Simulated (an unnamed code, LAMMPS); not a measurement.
**Electronic structure of amorphous 64SiO2-25Y2O3-11Al2O3 (mol %) (164 atoms)**

What does DFT give for amorphous 64SiO2-25Y2O3-11Al2O3 (mol %) (164 atoms) as built?

Program: the unnamed code. Level of theory: Kohn-Sham DFT, LDA, PAW (set soft_2), plane waves. Results are calculated unless marked as measured.

## 1. Starting point

The cell holds 164 atoms: 28 Si, 22 Y, 10 Al and 104 O. Cell: a = 13.147 Å, b = 13.147 Å, c = 13.147 Å, α = 90.0°, β = 90.0°, γ = 90.0°. 164 atoms (28 Si, 22 Er, 10 Al, 104 O) placed at random at 4.5 g/cm³, melted at 5000 K for 10 ps at fixed volume with the Morse and Coulomb pair potential with partial charges (Pedone, Malavasi, Menziani, Cormack and Segre, J. Phys. Chem. B 110, 11780 (2006)). Quenched from 5000 K to 300 K at 1000 K/ps and fixed volume, held 10 ps at zero pressure, then minimised at fixed cell. Then Er was replaced by Y and the cell scaled by 1.01 (the potential has no terms for the new elements, so the cell is a start for a DFT relaxation).

What the set-up can't give: The quench rate of 1000 K/ps is many orders above laboratory rates, so the cell is likely richer in defects and strain than a real sample. The starting topology of bonds comes from the classical model, and needn't be the one that DFT or experiment would give. Only the Γ point is sampled, in a cell whose shortest periodic width is 13 Å.

## 2. How the cell was made

A classical potential supplies the starting structure, since it reaches far longer times than DFT.

This step: classical MD, Morse and Coulomb pair potential with partial charges (Pedone, Malavasi, Menziani, Cormack and Segre, J. Phys. Chem. B 110, 11780 (2006)) (LAMMPS 22 Jul 2025 - Update 4).

File in.lmp:

```
# melt-quench of Si28Er22Al10O104
units metal
atom_style charge
boundary p p p
region box block 0 13.3129 0 13.3129 0 13.3129
create_box 4 box
mass 1 28.0850   # Si
mass 2 167.2590   # Er
mass 3 26.9815   # Al
mass 4 15.9990   # O
create_atoms 1 random 28 422297 NULL overlap 1.5 maxtry 2000
create_atoms 2 random 22 422304 NULL overlap 1.5 maxtry 2000
create_atoms 3 random 10 422311 NULL overlap 1.5 maxtry 2000
create_atoms 4 random 104 422318 NULL overlap 1.5 maxtry 2000
pair_style hybrid/overlay pedone 5.5 coul/long 8.0
pair_coeff * * coul/long
pair_coeff 1 4 pedone 0.340554 2.006700 2.100000 1   # Si-O
pair_coeff 2 4 pedone 0.040448 2.294078 2.837722 3   # Er-O
pair_coeff 3 4 pedone 0.361581 1.900442 2.164818 0.9   # Al-O
pair_coeff 4 4 pedone 0.042395 1.379316 3.618701 22   # O-O
set type 1 charge 2.4
set type 2 charge 1.8
set type 3 charge 1.8
set type 4 charge -1.2
kspace_style pppm 1.0e-4
neigh_modify delay 0 every 1 check yes
thermo_style custom step time temp pe press density
thermo_modify norm yes
timestep 0.002
thermo 100
min_style cg
minimize 1e-4 1e-4 200 2000
reset_timestep 0
velocity all create 5000 422298 mom yes dist gaussian
# [... 14 lines left out ...]
thermo 1666
fix md all npt temp 300 300 0.2 iso 0 0 2
run 5000 post no
unfix md
thermo 100
min_style cg
minimize 0 1e-3 2000 20000
write_dump all custom glass.dump id type xs ys zs modify sort id
```

On the command line:

```bash
lmp -in in.lmp -log none -nocite
```

Output:

```text
LAMMPS (22 Jul 2025 - Update 4)
Created orthogonal box = (0 0 0) to (13.3129 13.3129 13.3129)
Created 28 atoms
Created 22 atoms
Created 10 atoms
Created 104 atoms
PPPM initialization ...
  G vector (1/distance) = 0.38455075
  grid = 15 15 15
  estimated relative force accuracy = 5.1709142e-05
   Step          Time           Temp          PotEng         Press         Density
         0   0              0             -3.7964293      609466.98      4.5039826
       100   0.2            0             -14.579112     -18438.77       4.5039826
100 steps with 164 atoms
Minimization stats:
  Stopping criterion = energy tolerance
  Energy initial, next-to-last, final =
     -3.79642929560185  -14.5776542287082  -14.5791119026092
  Force two-norm initial, final = 370.08972 3.5748051
  Iterations, force evaluations = 100 131
   Step          Time           Temp          PotEng         Press         Density
[... 12 lines left out ...]
[... 1 line left out ...]
5000 steps with 164 atoms
   Step          Time           Temp          PotEng         Press         Density
[... 12 lines left out ...]
2350 steps with 164 atoms
   Step          Time           Temp          PotEng         Press         Density
[... 3 lines left out ...]
     13328   26.656         292.84313     -14.693179      2885.8973      4.8220398
     13350   26.7           326.28593     -14.697423     -651.50905      4.818016
5000 steps with 164 atoms
   Step          Time           Temp          PotEng         Press         Density
     13350   26.7           326.28593     -14.697424     -651.33349      4.818016
     13368   26.736         326.28593     -14.732791     -1560.5904      4.818016
18 steps with 164 atoms
Minimization stats:
  Stopping criterion = linesearch alpha is zero
  Energy initial, next-to-last, final =
     -14.6974237510951  -14.7327912621077  -14.7327912621077
  Force two-norm initial, final = 15.092614 0.46412898
  Iterations, force evaluations = 18 67
```

## 3. Plane-wave single point

The electrons are solved once, with the atoms held.

File input.yaml:

```yaml
crystal:
  lattice:
    - [13.14731, 0.0, 0.0]
    - [0.0, 13.14731, 0.0]
    - [0.0, 0.0, 13.14731]
  atoms:
    - { symbol: Si, position: [0.63427, 0.84123, 0.8284] }
    - { symbol: Si, position: [0.5122, 0.49751, 0.12167] }
    - { symbol: Si, position: [0.74984, 0.04089, 0.17451] }
    - { symbol: Si, position: [0.09777, 0.00116, 0.98084] }
    - { symbol: Si, position: [0.72636, 0.72789, 0.21095] }
    - { symbol: Si, position: [0.22921, 0.50368, 0.54949] }
    - { symbol: Si, position: [0.79137, 0.93829, 0.96056] }
    - { symbol: Si, position: [0.30674, 0.69947, 0.03074] }
    - { symbol: Si, position: [0.80519, 0.60814, 0.5441] }
    - { symbol: Si, position: [0.77907, 0.43524, 0.71765] }
    - { symbol: Si, position: [0.71871, 0.20192, 0.42082] }
    - { symbol: Si, position: [0.92336, 0.94568, 0.54538] }
    - { symbol: Si, position: [0.35391, 0.21623, 0.70352] }
    - { symbol: Si, position: [0.84208, 0.7941, 0.70277] }
    - { symbol: Si, position: [0.95749, 0.80571, 0.19029] }
    - { symbol: Si, position: [0.32355, 0.25092, 0.98673] }
    - { symbol: Si, position: [0.89828, 0.30753, 0.30702] }
    - { symbol: Si, position: [0.11637, 0.80997, 0.54821] }
    - { symbol: Si, position: [0.36034, 0.16236, 0.461] }
    - { symbol: Si, position: [0.29763, 0.61115, 0.25735] }
    - { symbol: Si, position: [0.22682, 0.98508, 0.18748] }
    - { symbol: Si, position: [0.55801, 0.03647, 0.50601] }
    - { symbol: Si, position: [0.49472, 0.07961, 0.94672] }
    - { symbol: Si, position: [0.42152, 0.77678, 0.38826] }
    - { symbol: Si, position: [0.82818, 0.13982, 0.84686] }
    - { symbol: Si, position: [0.65539, 0.23579, 0.98635] }
    - { symbol: Si, position: [0.33903, 0.84267, 0.59647] }
    - { symbol: Si, position: [0.02746, 0.66556, 0.71755] }
    - { symbol: "Y", position: [0.00122, 0.43442, 0.57215] }
    - { symbol: "Y", position: [0.14409, 0.24401, 0.13596] }
    - { symbol: "Y", position: [0.23181, 0.98259, 0.74583] }
    - { symbol: "Y", position: [0.11036, 0.19775, 0.81765] }
    [... 126 atom lines left out ...]
    - { symbol: O, position: [0.93754, 0.17826, 0.81059] }
    - { symbol: O, position: [0.83425, 0.02421, 0.88709] }
    - { symbol: O, position: [0.34372, 0.00906, 0.18657] }
    - { symbol: O, position: [0.81895, 0.01028, 0.27156] }
    - { symbol: O, position: [0.50462, 0.71144, 0.45508] }
    - { symbol: O, position: [0.20682, 0.96696, 0.05316] }
kpoints:
  mp_grid: { grid: [1, 1, 1] }
hamiltonian:
  xc: lda
scf:
  occupations: { method: fermi_dirac, width: 0.05 }
output:
  forces: true
  stress: true
  populations: true
  dos:
    method: { smearing: { sigma: 0.15 } }
    de: 0.1
    projected: { site_lists: { Al: [Al], O: [O], Si: [Si], "Y": ["Y"] } }
  eigenvalues: true
  write_density: true
  write_potential: true
  volumetric_format: npy
```

On the command line:

```bash
dft run input.yaml --threads 8 --pin off --max-ram 15872MiB --backend cpu --events-out ev --progress --plain --runs-dir out
```

Output:

```text
Engine: dft, x86_64-unknown-linux-gnu
Pseudopotentials: kind: paw
Pseudopotential: Si, paw, valence charge 4, recommended cutoff 420 eV (normal), Si.paw
Pseudopotential: Y, paw, valence charge 11, recommended cutoff 420 eV (normal), Y.paw
Pseudopotential: Al, paw, valence charge 3, recommended cutoff 420 eV (normal), Al.paw
Pseudopotential: O, paw, valence charge 6, recommended cutoff 420 eV (normal), O.paw
[... 3 lines on functional and potentials left out ...]
Crystal: 164 atoms, lattice volume = 2272.536 Å³
Basis set: ecut = 420 eV, 44299 PW (Γ)
Bands: 668, of which v1, the nominal top of the filled ones, is band 504 counted from 1 (503 counted from 0)
Symmetry: 1 space group operations
Space group: P1 (ITA 1), of the structure as read, at distance tolerance 1.3e-4 Å
k-points: 1
[... 13 lines on functional and potentials left out ...]
Initial density: superposition of atomic densities (neutral atoms: chi_scale 0, normalization atom), corrected by the library's trained network
Initial wavefunctions: pseudopotential atomic-orbital guess
Functional: x = slater, c = lda
SCF iter   1: F=—  HF=-162552.963321 eV  |F-HF|=—  |Δ(HF+E_count)|=         —  Δρ=1.45e-2  dr2=4.54e0  ethr=1.77e-3  ⟨swp⟩=7.0  Hψ=3229  notcnv=0  defer=40
preconditioner: auto → Resta (q_TF=auto, 2.383 Å⁻¹)  ε∞=3.6  [insulator: Δε(μ)=2.587 eV  Ē_g=15.039 eV  σ=0.050 eV  W_gap=1.00  n_scr=484 (ndim 8)  ℏωp=24.2 eV  f_vac=0.106  D(μ)=0.00/eV (n_scr^D=0)  ε∞_Penn≈3.6]
SCF iter   2: F=—  HF=-162551.789368 eV  |F-HF|=—  |Δ(HF+E_count)|=    1.17e0  Δρ=4.82e-3  dr2=2.49e-1  ethr=4.50e-4  ⟨swp⟩=2.0  Hψ=1098  notcnv=0  defer=157
SCF iter   3: F=—  HF=-162551.731342 eV  |F-HF|=—  |Δ(HF+E_count)|=   5.80e-2  Δρ=2.01e-3  dr2=6.39e-2  ethr=2.47e-5  ⟨swp⟩=2.0  Hψ=841  notcnv=0  defer=157
SCF iter   4: F=—  HF=-162551.720924 eV  |F-HF|=—  |Δ(HF+E_count)|=   1.04e-2  Δρ=1.24e-3  dr2=3.28e-2  ethr=6.34e-6  ⟨swp⟩=2.0  Hψ=835  notcnv=0  defer=157
SCF iter   5: F=—  HF=-162551.713664 eV  |F-HF|=—  |Δ(HF+E_count)|=   7.26e-3  Δρ=2.14e-4  dr2=1.39e-3  ethr=3.26e-6  ⟨swp⟩=2.0  Hψ=831  notcnv=0  defer=157
SCF iter   6: F=—  HF=-162551.713636 eV  |F-HF|=—  |Δ(HF+E_count)|=   2.77e-5  Δρ=1.20e-4  dr2=3.62e-4  ethr=1.38e-7  ⟨swp⟩=2.0  Hψ=926  notcnv=0  defer=157
SCF iter   7: F=—  HF=-162551.713698 eV  |F-HF|=—  |Δ(HF+E_count)|=   6.24e-5  Δρ=4.79e-5  dr2=5.65e-5  ethr=3.59e-8  ⟨swp⟩=2.0  Hψ=835  notcnv=0  defer=157
SCF iter   8: F=—  HF=-162551.714319 eV  |F-HF|=—  |Δ(HF+E_count)|=   6.21e-4  Δρ=1.91e-5  dr2=9.39e-6  ethr=5.60e-9  ⟨swp⟩=2.0  Hψ=991  notcnv=0  defer=157
SCF iter   9: F=—  HF=-162551.714321 eV  |F-HF|=—  |Δ(HF+E_count)|=   2.03e-6  Δρ=8.88e-6  dr2=1.95e-6  ethr=9.31e-10  ⟨swp⟩=2.0  Hψ=844  notcnv=0  defer=157
SCF iter  10: F=—  HF=-162551.714322 eV  |F-HF|=—  |Δ(HF+E_count)|=   3.53e-7  Δρ=6.16e-6  dr2=8.37e-7  ethr=1.94e-10  ⟨swp⟩=2.0  Hψ=906  notcnv=0  defer=157
SCF iter  11: F=-162551.714322 eV  HF=-162551.714322 eV  |F-HF|=1.11e-9  |Δ(HF+E_count)|=   1.95e-8  Δρ=1.79e-6  dr2=9.40e-8  ethr=9.92e-12  ⟨swp⟩=16.0  Hψ=5747  notcnv=0
SCF 1 converged in 11 iterations: F = -162551.714322 eV  dr2 = 9.40e-8
  greatest PAW one-centre occupation: 0.993 electrons in one spin orbital (limit 2), on the Y atom at site 34 (counted from 0), in its partial waves of l = 0
SCF converged after 11 iterations
Free energy (F): -162551.714322 eV
Harris-Foulkes:  -162551.714322 eV  (|F-HF|=1.11e-9)
Internal energy: -162551.714322 eV  (E = F + TS)
E sigma→0 (E₀):  -162551.714322 eV
Fermi energy:    6.734851 eV
--- Per-component energies (eV) ---
  E_band       = -5273.645806
  E_kinetic    = 26524.478915
  E_local      = -64627.411282  (includes V_loc(G=0)·N_el)
  E_nonlocal   = 7182.578130
  E_hartree    = 23332.088662
  E_xc         = -13301.010102
  E_vxc        = -15751.318583  (∫ρ·V_xc dr)
  E_paw        = -93348.281615  (= ΣΔE_a)
  E_vpaw       = -5266.402766  (= ΣTr[D̂ρ^β])
  E_aug_tail   = 0.267280  (compensation charges beyond the density's cutoff)
  E_ewald      = -48334.673457
  E_core_change = 20.249148  (= ΣΔE_core)
  E_smearing   = -0.000000  (= −TS)
  E_closure    = 0.000000  (closes the sum)
  Σ components = -162551.714322   (vs F -162551.714322, Δ=0.00e0)
--- Forces (eV/Å), atoms counted from 1 ---
  atom   1  Si     2.54298415    -0.18332609     0.92657339
  atom   2  Si     0.00315037     0.25567273    -0.19486638
  atom   3  Si     0.54028444     0.39938673     0.09020831
  atom   4  Si     0.57012711    -0.06487771     1.01263124
  atom   5  Si     1.03076976    -0.20771469    -1.11328043
  atom   6  Si     0.26671937     0.26571055     0.26483637
  atom   7  Si    -1.87007717    -0.42233775    -0.16032539
  atom   8  Si    -1.05569937     0.03728766     0.32873792
  atom   9  Si     0.13492054     0.17080619     1.06725638
  atom  10  Si    -0.26559514     0.06645079    -0.59627917
  atom  11  Si     0.21162946     0.72586234    -0.85514587
  atom  12  Si    -0.24010223    -1.47543740     0.62363186
  atom  13  Si     0.19035662    -0.22413634    -0.45596510
  atom  14  Si     0.42199793    -0.70943564    -1.44021375
[...]
atom 163  O      0.61355251     0.03638649     0.01778088
  atom 164  O      0.23633175     0.10685949     0.13415036
  max |Σ_I F_I| component: 1.09e-4 eV/Å
--- Stress (GPa, compression-positive) ---
       -7.493098      -0.003569       0.076772
       -0.003569      -5.364293       0.541935
        0.076772       0.541935      -6.648644
  P = ⅓ Tr σ = -6.5020 GPa (-65.020 kbar)
--- Band table (eV) ---
  k-point 0: bands = ["-36.3233", "-36.3222", "-36.2524", "-36.2102", [... 652 levels ...], "13.3628", "13.3843", "13.4205", "13.4648", "13.4886", "13.4964", "13.5388", "13.5568", "13.5818", "13.6198", "13.6410", "13.6625"]
--- Löwdin populations: 164 sites ---
  site symbol       q [e]
     0     Si      2.3056
     1     Si      2.3916
     2     Si      2.3671
[...]
163      O      6.7419
  spilling = 0.008995 (of n_electrons = 1008.000000)
```

Wall time 1.7 min (8 threads of AMD EPYC 7571, shared host); peak memory 3.7 GiB; 13 min of CPU time.

Reading the cycles: dr2 is the Hartree energy of the density residual (eV), the measure of convergence; HF is the Harris–Foulkes estimate of the energy, which meets the free energy F at convergence.

Read from the output:

| Quantity | Value |
| --- | --- |
| free energy | -162551.7143 eV |
| free energy per atom | -991.1690 eV/atom |
| SCF cycles | 11 |
| pressure | -6.502 GPa |
| r.m.s. force component | 0.7113 eV/Å |
| longest force | 2.713 eV/Å |
| Fermi energy | 6.735 eV |
| gap (highest filled to lowest empty level) | 2.764 eV |
| spilling of the projection | 0.008995 |

Neighbours are counted within 2.12 Å (O-Si), 3.00 Å (O-Y), 2.33 Å (O-Al).

Length of the force by element and coordination:

```
element  coordination  atoms  mean length of the force (eV/Å)  spread  least   most
     Al           all     10                             1.00   0.393  0.308   1.60
     Al             4      8                             1.09   0.354  0.554   1.60
     Al             5      2                            0.654   0.347  0.308   1.00
      O           all    104                             1.06   0.501  0.192   2.37
      O             2     34                            0.997   0.577  0.230   2.37
      O             3     64                             1.10    0.46  0.192   2.11
      O             4      5                             1.02   0.385  0.657   1.69
      O             5      1                            0.581       0  0.581  0.581
     Si           all     28                             1.28   0.552  0.322   2.71
      Y           all     22                             1.27   0.499  0.534   2.51
      Y             4      1                             1.92       0   1.92   1.92
      Y             5      4                             1.43  0.0897   1.33   1.56
      Y             6     12                             1.12   0.486  0.534   2.51
      Y             7      5                             1.38   0.592  0.703   2.28
```

Löwdin charges by element and coordination (they lack the spilled electrons, 0.055 e an atom on average):

```
element  coordination  atoms  mean charge (e)  spread   least    most
     Al           all     10             1.27  0.0384    1.20    1.34
     Al             4      8             1.27  0.0413    1.20    1.34
     Al             5      2             1.25  0.0054    1.24    1.25
      O           all    104           -0.753  0.0317  -0.820  -0.644
      O             2     34           -0.773  0.0207  -0.820  -0.743
      O             3     64           -0.746  0.0297  -0.808  -0.644
      O             4      5           -0.712  0.0392  -0.762  -0.659
      O             5      1           -0.745       0  -0.745  -0.745
     Si           all     28             1.67  0.0309    1.61    1.73
      Y           all     22             1.27  0.0737    1.08    1.42
      Y             4      1             1.31       0    1.31    1.31
      Y             5      4             1.35  0.0563    1.29    1.42
      Y             6     12             1.27  0.0404    1.21    1.35
      Y             7      5             1.20  0.0856    1.08    1.30
```

States in the cell by windows of 1 eV, zero at the Fermi level; the larger projections on atomic orbitals stand beside the total:

```
from (eV)  to (eV)  total    O p   Y d  Si p
      -10       -9   21.4   15.0   0.2   2.0
       -9       -8   26.2   19.2   0.4   2.9
       -8       -7   46.8   34.8   1.6   4.7
       -7       -6   75.2   58.4   3.2   6.2
       -6       -5   99.1   82.8   4.9   4.0
       -5       -4  124.2  108.9   7.0   2.2
       -4       -3  125.9  114.7   5.7   1.4
       -3       -2   74.8   69.3   2.7   0.6
       -2       -1   11.3   10.6   0.3   0.1
       -1        1    0.0    0.0   0.0   0.0
        1        2    5.7    0.4   2.6   0.1
        2        3   39.1    3.4  26.6   1.0
        3        4   80.7    7.5  55.0   2.8
        4        5   71.8    7.1  41.1   4.5
```

Between -26 and -10 eV lie 359 more states.

The stored curve holds about 964 of the 1008 electrons; the rest, give or take the few that broadening carries across the Fermi level, lie in deeper levels below its range.

The levels nearest the highest filled one (over half full), pooled over k-points and spins:

```
level less the highest filled one (eV)  occupation
                                -0.563           2
                                -0.489           2
                                -0.480           2
                                -0.436           2
                                -0.404           2
                                     0           2
                                  2.76           0
                                  3.22           0
                                  3.32           0
                                  3.61           0
                                  3.70           0
                                  3.72           0
```

Electrostatic potential energy in the bc plane at fractional x = 0.359, with atoms of Si and Y and Al and O within 0.2 Å of it. With pseudopotentials it is smooth inside the atoms' cores, unlike the true potential.

Values in eV, 13 rows by 16 columns, each cell a mean:
```
  8  10 -11 -14 -20 -21  -1  -6  -7  -6 -29   1   9   5  -7  -5
 10  11  11   9   7  -9   3  -4  -5   2  -6   8  11  10   6   9
  9  -4   3   4   8  10  10  10   9   3  -8  -1   9  12  11   9
  7 -22 -20 -37 -13   9  11  11  10   5  -4   0   5   9   9   6
 10  10   1 -25  -2  10  11  11  11  11  10  -1 -18 -19 -14 -20
 11  10  -4 -31   5  10   7   1  11  12  12  11  -3 -32 -11   6
 11   0 -31 -16   7   6  -4 -12  11  12  12  10  -1 -32   2  12
 12   3 -24 -13 -12   5   6  10  12  12  10   4  -6  -7  10  12
 12  11   8   7   0  -6   2  10  10   7 -11 -28  -1   6  11  12
  8  12  11   7 -17 -41 -21   6   6  -5  -4   3  11  11  12  11
-26  11  12   9  -3 -19  -4   9  10   6   5  10  12  11  10  -5
  9  12  12   3 -16   8  11  10  12  11   4   5  -1  -2   8   8
  9  11   8  -6 -13   7  11   4   7   9  -3 -15 -16 -19  -6  -2
```
Columns run along b (13.1 Å; values clipped at the 3rd and 97th percentile), rows up along c (13.1 Å). Atoms in or near the plane, at fractional coordinates: Si at (0.22, 0.70), Si at (0.16, 0.46), Y at (0.34, 0.25), Al at (0.50, 0.92), O at (0.21, 0.58), O at (0.69, 0.33), O at (0.83, 0.48), O at (0.10, 0.75), O at (0.81, 0.06), O at (0.34, 0.92), O at (0.64, 0.93).

(Part 1 of 2 ends here.)

[Logs are printed without paths, hosts, clocks, repeated set-up lines and the standing remarks that a program may print on its own settings, such as how far it seeks lower states.]

[Hosts, paths, dates, database ids (printed as entryN), source tags and the programs' standing remarks are cut or masked in the printed files.]
